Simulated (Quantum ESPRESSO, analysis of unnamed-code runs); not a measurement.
# CaC₂ (C2/m):H_i (+1), one setting at a time (Quantum ESPRESSO)

Aim: to see which settings move the highest mode of the displaced atoms of H_i in CaC₂ (C2/m) at charge +1, by how much and at what price.

Plane-wave DFT in Quantum ESPRESSO 7.5 at the zone centre of each supercell, on GBRV ultrasoft potentials unless a row says otherwise, each set-up with its own host cell. After a relaxation a few atoms at the defect (those nearest to its light atom or its centre) are displaced by ±0.015 Å, the others held, and the harmonic modes are solved from the forces. Times come from shared hosts of several kinds and count the displaced-atom runs alone. These are calculated values, not measurements.

Starting site of the defect: antibonding, by C. In the base set-up the atom that carries the highest mode (H) ends with C at 1.12, C at 1.93, Ca at 2.25, C at 2.34 and Ca at 2.43 Å as nearest neighbours. The structures are local minima reached from one kind of start; other sites or distortions can lie lower, and none is compared here.

## 1. Size of the cell

Images of the defect overlap, and the zone centre samples the host's bands coarsely; both fade as cells grow, though unevenly, since the sampling depends on the cell's shape. All at PBEsol, 45 Ry.

| host atoms (repeat) | highest modes (cm⁻¹) | highest lies on | atoms displaced | wall time × threads | note |
| --- | --- | --- | --- | --- | --- |
| 24 (7.6 Å) | 2995, 1876, 1357 | H25, share 0.83 | 6 | 5.8 min × 4 | unlike the base (H has C 1.11, C 2.25, Ca 2.30, C 2.34, C 2.34, Ca 2.52 Å) |
| 48 (7.6 Å) | 2729, 1346, 1310 | H49, share 0.85 | 4 | 13 min × 4 |  |

No other cell keeps the base's structure, so the effect of the cell isn't known, and the base may not be what larger cells hold.

## 2. Plane-wave cutoff

Host cell and all else are run anew at each cutoff; differences of energies settle sooner than total energies. 48 host atoms, PBEsol.

| cutoff (Ry), host volume an atom (Å³) | highest modes (cm⁻¹) | highest lies on | atoms displaced | wall time × threads | note |
| --- | --- | --- | --- | --- | --- |
| 25 (15.51) | 2711, 1345, 1311 | H49, share 0.84 | 4 | 5.7 min × 4 |  |
| 38 (15.62) | 2727, 1347, 1310 | H49, share 0.85 | 4 | 9.3 min × 4 |  |
| 45 (15.63) | 2729, 1346, 1310 | H49, share 0.85 | 4 | 13 min × 4 |  |
| 58 (15.65) | 2730, 1346, 1309 | H49, share 0.85 | 4 | 21 min × 4 |  |

Against the cutoff it is within about 10 cm⁻¹ of the last value from 38 Ry on. The lowest cutoff compared, 25 Ry, is off by 20 cm⁻¹.

## 3. Functional

Each functional has its own host cell and relaxed structures. 48 host atoms.

| functional | highest modes (cm⁻¹) | highest lies on | atoms displaced | wall time × threads | note |
| --- | --- | --- | --- | --- | --- |
| LDA | 2633, 1367, 1331 | H49, share 0.84 | 4 | 25 min × 4 |  |
| PBEsol | 2729, 1346, 1310 | H49, share 0.85 | 4 | 13 min × 4 |  |

The functionals span 96 cm⁻¹, from LDA (2633) to PBEsol (2729).

## 4. Results

| Quantity | Value |
| --- | --- |
| spread over the cutoffs, unmarked rows | 20 cm⁻¹ |
| spread over these functionals, unmarked rows | 96 cm⁻¹ |

What this shows: No other cell keeps the base's structure, so the effect of the cell isn't known, and the base may not be what larger cells hold. Among the unmarked rows shown, the highest mode of the displaced atoms spans, largest first: the local or semilocal functional (96 cm⁻¹) and the cutoff (20 cm⁻¹). Each range rests on a few rows, one of which can set it, so near ranges are not ranked by this. With the marked rows counted, the ranges are: size of the cell 267 cm⁻¹; the order can then change. Harmonic modes with the far atoms held. The modes aren't set against the host's spectrum here; a mode inside it is discrete only because the far atoms are held. Rows marked as unlike the base differ from it in neighbours, bond lengths or modes: another site, or the same one much changed. They are left out of the comparisons, so the ranges can understate what a setting does, and which structure lies lower wasn't compared. The number of displaced atoms differs between some rows, which moves the lower modes more than the highest. 2 more set-ups of this series ran and are not shown (cutoff 31, potentials PseudoDojo 0.4.1 SR PBEsol standard): failed, did not pass the tests of state used here, repeated a row, stood alone in its kind, or finished and is held back. With them the ranges can be wider and the order can change.

Measured cost of this study's runs, whether or not they are used above (Quantum ESPRESSO's pw.x), on shared hosts:

| run | level | formula | atoms | charge | k-mesh | cutoff | hardware | runs | wall time |
| --- | --- | --- | --- | --- | --- | --- | --- | --- | --- |
| cell relaxation | PBEsol | CaC2 | 6 | 0 | 6×6×3 | 517 eV | 4 MPI ranks of Arm Neoverse V2 | 1 | 1.9 min |
| relaxation of atoms | PBEsol | Ca16HC32 | 49 | +1 | – | 517 eV | 4 MPI ranks of Arm Neoverse V2 | 1 | 31 min |
| SCF | PBEsol | Ca16HC32 | 49 | +1 | – | 517 eV | 4 MPI ranks of Arm Neoverse V2 | 24 | 20 to 27 s each |
| cell relaxation | PBEsol | CaC2 | 6 | 0 | 6×6×3 | 340.1 eV to 789.1 eV | 4 MPI ranks of Arm Neoverse V1 | 4 | 67 s to 5.4 min each |
| relaxation of atoms | PBEsol | Ca8HC16 | 25 | +1 | – | 612.3 eV | 4 MPI ranks of Arm Neoverse V1 | 1 | 5.8 min |
| SCF | PBEsol | Ca8HC16 | 25 | +1 | – | 612.3 eV | 4 MPI ranks of Arm Neoverse V1 | 36 | 8.5 to 11 s each |
| relaxation of atoms | PBEsol | Ca16HC32 | 49 | +1 | – | 340.1 eV to 789.1 eV | 4 MPI ranks of Arm Neoverse V1 | 3 | 18 to 70 min each |
| SCF | PBEsol | Ca16HC32 | 49 | +1 | – | 340.1 eV to 789.1 eV | 4 MPI ranks of Arm Neoverse V1 | 72 | 12 to 64 s each |
| cell relaxation | LDA | CaC2 | 6 | 0 | 6×6×3 | 612.3 eV | 4 MPI ranks of Intel Xeon Platinum 8259CL at 2.50GHz (Skylake/Cascade Lake) | 1 | 5.8 min |
| relaxation of atoms | LDA | Ca16HC32 | 49 | +1 | – | 612.3 eV | 4 MPI ranks of Intel Xeon Platinum 8259CL at 2.50GHz (Skylake/Cascade Lake) | 1 | 76 min |
| SCF | LDA | Ca16HC32 | 49 | +1 | – | 612.3 eV | 4 MPI ranks of Intel Xeon Platinum 8259CL at 2.50GHz (Skylake/Cascade Lake) | 24 | 53 to 73 s each |

[Hosts, paths, dates, database ids (printed as entryN), source tags and the programs' standing remarks are cut or masked in the printed files.]
